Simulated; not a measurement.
# MgO (Fm-3m): Cd_Mg, q = 0, part 2 of 2

One charge state (0) of a substitutional impurity in MgO (Fm-3m), run in a cell of 54 host atoms with 1 Mg taken out and 1 Cd put in.

Plane-wave PAW DFT, r2SCAN; relaxation and single points of a defect supercell.

So far: The starting structure; Relaxation, r2SCAN.

## 3. Single point on the relaxed structure

Level of this step: plane-wave PAW DFT, r2SCAN; single point of a neutral defect supercell on the structure relaxed with r2SCAN; PAW set soft_1.

Defect states can disperse in a cell of this size, so the energy is taken again at a 2×2×2 shifted mesh, on the relaxed structure. This run also reports how far each state near the gap is spread.

The sampling is now a 2×2×2 shifted mesh.

q0.point/input.yaml

```yaml
crystal:
  checkpoint: "../q0.relax.run"
  host: checkpoint
basis:
  ecutwfc: 500
  xc_grid: 2
hamiltonian:
  xc: r2scan
  pseudopotentials: { kind: paw, paw: { folder: soft_1 } }
kpoints:
  mp_grid: { grid: [2, 2, 2], shift: [0.5, 0.5, 0.5] }
scf:
  occupations: { method: fermi_dirac, width: 0.01 }
  max_iter: 60
output:
  forces: true
  eigenvalues: true
  charged_corrections:
    epsilon: 3.24
    static_epsilon: 10.37
    defect_position: [0.666667, 0.666667, 0.333333]
  eigenstates: { localisation: true }
  populations: true
  band_densities: [{ bands: [v1, v1] }, { bands: [c1, c1] }]
  write_density: true
  write_potential: true
  volumetric_format: npy
checkpoint:
  read: "../q0.relax.run"
  write: "../q0.point.run"
  compress: false
  write_wavefunctions: false
  write_every: 100000
```

The run is started by

```
$ dft run input.yaml --threads 4 --pin off --max-ram 7536MiB --backend cpu --events-out ev --progress --plain --runs-dir out
```

Numbers of over 12 decimals in the logs are rounded to 6 here.

The program printed:

```text
[...]
crystal.checkpoint: the structure is that of <dir>, a `relax` run, at its step 7: its result, under r2scan at a charge of 0 e; 54 atoms read, 0 with a starting moment; crystal.structure_sha256 for this input is
[...]
Crystal: 54 atoms, lattice volume = 502.776 Å³
Basis set: ecut = 500 eV, 12675 PW (Γ), exchange–correlation on 144×144×144 points (8 copies of the dense FFT grid, shifted against one another)
Bands: 275, of which v1, the nominal top of the filled ones, is band 221 counted from 1 (220 counted from 0)
Symmetry: 1 space group operations
[...]
k-points: 4 of 8 (time reversal used)
[...]
SCF iter   6: F=-73792.142393 eV  HF=-73792.142393 eV  |F-HF|=1.52e-8  |Δ(HF+E_count)|=   3.59e-7  Δρ=4.48e-6  dr2=5.18e-8  dr2_τ=9.07e-9  ethr=2.26e-11  ⟨swp⟩=8.0  Hψ=7605  notcnv=0
SCF 1 converged in 6 iterations: F = -73792.142393 eV  dr2 = 5.18e-8
[...]
SCF converged after 6 iterations
Free energy (F): -73792.142393 eV
[...]
Internal energy: -73792.142393 eV  (E = F + TS)
E sigma→0 (E₀):  -73792.142393 eV
Fermi energy:    11.108852 eV
[...]
--- Forces (eV/Å), atoms counted from 1 ---
  atom   1  Mg     0.00438749     0.00667477     0.01057113
  atom   2  O     -0.01091160    -0.01035678     0.00133157
  [... 6 atoms left out ...]
  atom   9  Mg     0.00315094    -0.01006546    -0.00436779
  [... 18 atoms left out ...]
  atom  28  O      0.02751160     0.02763427     0.01419810
  [... 3 atoms left out ...]
  atom  32  O      0.02670974     0.01279973     0.02604907
  [... 1 atom left out ...]
  atom  34  O     -0.01342681    -0.02822052    -0.02777039
  [... 9 atoms left out ...]
  atom  44  O      0.01817126     0.02787815     0.02634803
  atom  45  Mg    -0.00075084     0.00477260     0.00048434
  atom  46  O     -0.02426951    -0.01370285    -0.02518122
  atom  47  Mg    -0.00656950    -0.00956371     0.00751383
  [... 2 atoms left out ...]
  atom  50  O     -0.02735806    -0.02870851    -0.01511326
  atom  51  Cd    -0.00690224     0.00437676    -0.00173002
  [... 3 atoms left out ...]
  max |Σ_I F_I| component: 2.34e-2 eV/Å
--- Band table (eV) ---
[...]
[... further k-points left out ...]
--- Löwdin populations: 54 sites ---
  site symbol       q [e]
     0     Mg      8.4328
     1      O      7.4273
  [... 6 atoms left out ...]
     8     Mg      8.4384
  [... 18 atoms left out ...]
    27      O      7.3977
  [... 3 atoms left out ...]
    31      O      7.3976
  [... 1 atom left out ...]
    33      O      7.3977
  [... 9 atoms left out ...]
    43      O      7.3977
    44     Mg      8.4382
    45      O      7.3977
    46     Mg      8.4384
  [... 2 atoms left out ...]
    49      O      7.3977
    50     Cd     18.5598
  [... 3 atoms left out ...]
  spilling = 0.008494 (of n_electrons = 442.000000)
--- Band densities, each state counted as filled ---
  window                                       electrons  max residual (eV)  cut levels
  bands: [v1, v1]                               2.000000            9.2e-10           1
  bands: [c1, c1]                               2.000000             1.5e-4           0
```

Elapsed: 50 s, on 4 threads of Arm Neoverse V2, shared host; peak memory 3.5 GiB.

Under r2SCAN at a 2×2×2 shifted mesh the largest force component on this structure is 0.03 eV/Å.

States next to the filling edge at the first k-point, on the run's own zero (eigenstates.tsv). The participation number counts the atoms that a state is spread over, of 54; bands count from 0.

```csv
spin,band,energy (eV),occupation,participation,largest share on,share
both,215,7.701,2.00,28.6,O8,0.05
both,216,7.701,2.00,28.6,O40,0.06
both,217,7.990,2.00,30.5,O12,0.04
both,218,7.990,2.00,30.5,O40,0.04
both,219,8.326,2.00,8.8,O44,0.17
both,220,8.327,2.00,8.8,O32,0.20
both,221,13.865,0.00,35.4,Cd51,0.10
both,222,15.578,0.00,25.5,Cd51,0.14
both,223,16.333,0.00,43.0,Cd51,0.06
both,224,16.651,0.00,32.4,Cd51,0.08
both,225,16.652,0.00,32.4,Cd51,0.08
```

Under r2SCAN at the first k-point of a 2×2×2 shifted mesh, the highest filled state is spread over 9 of 54 atoms, and the lowest empty one, 5.54 eV above it, is spread over 35 of 54 atoms.

Löwdin populations of the atoms near the centre, and their excess over far atoms of the same element, which can also hold differences between inequivalent host sites (the log counts sites from 0):

```
atom  distance from the centre (Å)  electrons  excess
Cd51                          0.01     18.560       -
 O28                          2.22      7.398  -0.030
 O44                          2.22      7.398  -0.030
 O46                          2.22      7.398  -0.030
 O32                          2.22      7.398  -0.030
 O34                          2.22      7.398  -0.030
 O50                          2.22      7.398  -0.030
Mg45                          2.99      8.438   0.003
```

Smooth density of the highest filled band in the ac plane at fractional y = 0.667, through the centre, with atoms of Mg and Cd within 0.45 Å of it.

Values in Å⁻³, 13 rows by 16 columns, each cell a mean:
```
0.00 0.00 0.00 0.00 0.00 0.00 0.00 0.00 0.00 0.00 0.00 0.00 0.00 0.00 0.00 0.00
0.00 0.00 0.00 0.00 0.00 0.00 0.00 0.00 0.00 0.00 0.00 0.00 0.00 0.00 0.00 0.00
0.00 0.00 0.00 0.00 0.00 0.00 0.00 0.00 0.00 0.00 0.00 0.00 0.00 0.00 0.00 0.00
0.00 0.00 0.00 0.00 0.00 0.00 0.00 0.00 0.00 0.00 0.00 0.00 0.00 0.00 0.00 0.00
0.00 0.00 0.00 0.00 0.00 0.00 0.00 0.00 0.00 0.00 0.00 0.00 0.00 0.00 0.00 0.00
0.00 0.00 0.00 0.00 0.00 0.00 0.00 0.00 0.00 0.00 0.00 0.00 0.00 0.00 0.00 0.00
0.00 0.00 0.00 0.00 0.00 0.00 0.00 0.00 0.00 0.00 0.00 0.00 0.00 0.00 0.00 0.00
0.00 0.00 0.00 0.00 0.00 0.00 0.00 0.00 0.00 0.04 0.08 0.02 0.00 0.00 0.00 0.00
0.00 0.00 0.00 0.00 0.00 0.00 0.00 0.00 0.00 0.04 0.25 0.18 0.02 0.00 0.00 0.00
0.00 0.00 0.00 0.00 0.00 0.00 0.00 0.00 0.00 0.00 0.04 0.09 0.02 0.00 0.00 0.00
0.00 0.00 0.00 0.00 0.00 0.00 0.00 0.00 0.00 0.00 0.00 0.00 0.00 0.00 0.00 0.00
0.00 0.00 0.00 0.00 0.00 0.00 0.00 0.00 0.00 0.00 0.00 0.00 0.00 0.00 0.00 0.00
0.00 0.00 0.00 0.00 0.00 0.00 0.00 0.00 0.00 0.00 0.00 0.00 0.00 0.00 0.00 0.00
```
Columns run along a (8.9 Å), rows up along c (8.9 Å). Atoms in or near the plane, at fractional coordinates: Mg at (0.00, 0.00), Mg at (0.00, 0.33), Mg at (0.00, 0.67), Mg at (0.33, 0.00), Mg at (0.33, 0.33), Mg at (0.33, 0.67), Mg at (0.67, 0.00), Cd at (0.67, 0.33), Mg at (0.67, 0.67).

Smooth density of the lowest empty band in the ac plane at fractional y = 0.667, through the centre, with atoms of Mg and Cd within 0.45 Å of it.

Ten steps, logarithmic in the rise over the least value, from '_' (0.00 Å⁻³) to '@' (0.13 Å⁻³), each cell a mean:
```
::..__........__..____............::....::::::....
______..____....______............____............
........______..............__....................
..........____....................................
..______..............................__..........
....______..____................................__
____..__....__............::..................____
..__........__..::..::::::::::..::::..........__..
..____............__::--------::................__
____............::::--====----==--::::::::........
..............::::--====++====++====----::::......
..............::::--====++********++==----::::....
..............::::----==**########**++==----::::..
......__........::----==**####****##**++==----::..
............__....::====**##**==****####++==--::..
::..........__..::..--==++####++@@@@++##**++==::..
::..__..........::..::==++**##**##%%++####**==--..
....................::--==++**##**++++####**==----
::..................::----==++**##########**==----
::::..................::::--==++**********++==----
::::....................::::--====++++++++++====--
::::......................::::----============--::
............________..............::----------::__
::..........____..__............::..::::::::::..__
```
Columns run along a (8.9 Å), rows up along c (8.9 Å). Atoms in or near the plane, at fractional coordinates: Mg at (0.00, 0.00), Mg at (0.00, 0.33), Mg at (0.00, 0.67), Mg at (0.33, 0.00), Mg at (0.33, 0.33), Mg at (0.33, 0.67), Mg at (0.67, 0.00), Cd at (0.67, 0.33), Mg at (0.67, 0.67).

Valence density in the ac plane at fractional y = 0.667, through the centre, with atoms of Mg and Cd within 0.45 Å of it. It is the smooth field of the valence electrons, not physical close to the nuclei.

Ten steps, logarithmic in the rise over the least value, from '0' (0 e/Å³) to '9' (25 e/Å³), each cell a mean:
```
9830000588400003896100016
5520000035300000354000001
0000000000000000000000000
0000000000000000000000000
0000000000000000000000000
1000001320000002200000012
6200004774000016761000057
9710003898200006995000059
9730000588400003786100016
4420000035200000244000001
0000000000000000000000000
0000000000000000000000000
0000000000000012100000000
1000001210000135531000012
6300003774000157874100047
9710003898200148997300049
9830000588400026898410016
4520000145200002576410001
0000000000000000133210000
0000000000000000001000000
0000000000000000000000000
1000001210000002200000012
6200003774000016751000047
9710003898200007995000059
```
Columns run along a (8.9 Å), rows up along c (8.9 Å). Atoms in or near the plane, at fractional coordinates: Mg at (0.00, 0.00), Mg at (0.00, 0.33), Mg at (0.00, 0.67), Mg at (0.33, 0.00), Mg at (0.33, 0.33), Mg at (0.33, 0.67), Mg at (0.67, 0.00), Cd at (0.67, 0.33), Mg at (0.67, 0.67).

From the caveats of place-levels on the r2SCAN run of this state at a 2×2×2 shifted mesh, each cut to its opening words:

- charge 0: its alignment with the host at atomic sites is doubtful: the cell is too small to show whether the defect's potential has decayed: take a larger one

## 4. What came out

| Property | Result |
| --- | --- |
| charge | 0 |
| total moment | none, the run has no spin polarisation |
| energy gained in the first finished relaxation of this state as set up | 2.00 eV, from the randomly displaced start |
| largest displacement from the ideal sites | 0.12 Å |
| neighbours of Cd51 | O 2.22, O 2.22, O 2.22, O 2.22, O 2.22, O 2.22 Å |
| move of Cd51 off its site | 0.00 Å |
| highest filled state at the first k-point | spread over 9 of 54 atoms |
| lowest empty state at the first k-point | 5.54 eV above it, spread over 35 of 54 atoms |

In words: At charge 0 the cell relaxes by 2.00 eV from its start (a figure that depends in part on that start) in its first finished relaxation; after the last one (r2SCAN) atoms stand up to 0.12 Å from the ideal sites; at the first k-point the highest filled state is spread over 9 of 54 atoms and the lowest empty one lies 5.54 eV above it. place-levels (r2SCAN) holds charge 0 at 0 μB, and puts (+1/0) at -0.01 eV and (0/−1) at 5.75 eV (with band filling) above the valence top, with a gap of 5.68 eV. The energy fell by 2.005 eV from the randomly displaced start; against the sites as typed, O34 ends farthest off, by 0.12 Å, once the mean shift is taken out. Limits: the images are only 8.9 Å apart; r2SCAN makes the gap too small and tends to spread out bound carriers; spin–orbit coupling, which can matter with heavy atoms, is left out.

[Logs are printed without paths, hosts, clocks, repeated set-up lines and the standing remarks that a program may print on its own settings, such as how far it seeks lower states.]

[Hosts, paths, dates, database ids (printed as entryN), source tags and the programs' standing remarks are cut or masked in the printed files.]

[A defect's name tells the site on which it was built; relaxed atoms can leave that site.]

[For some hosts the program warned that the k-mesh of the response run may be too coarse for force constants and the static dielectric constant; such warnings are not shown here.]
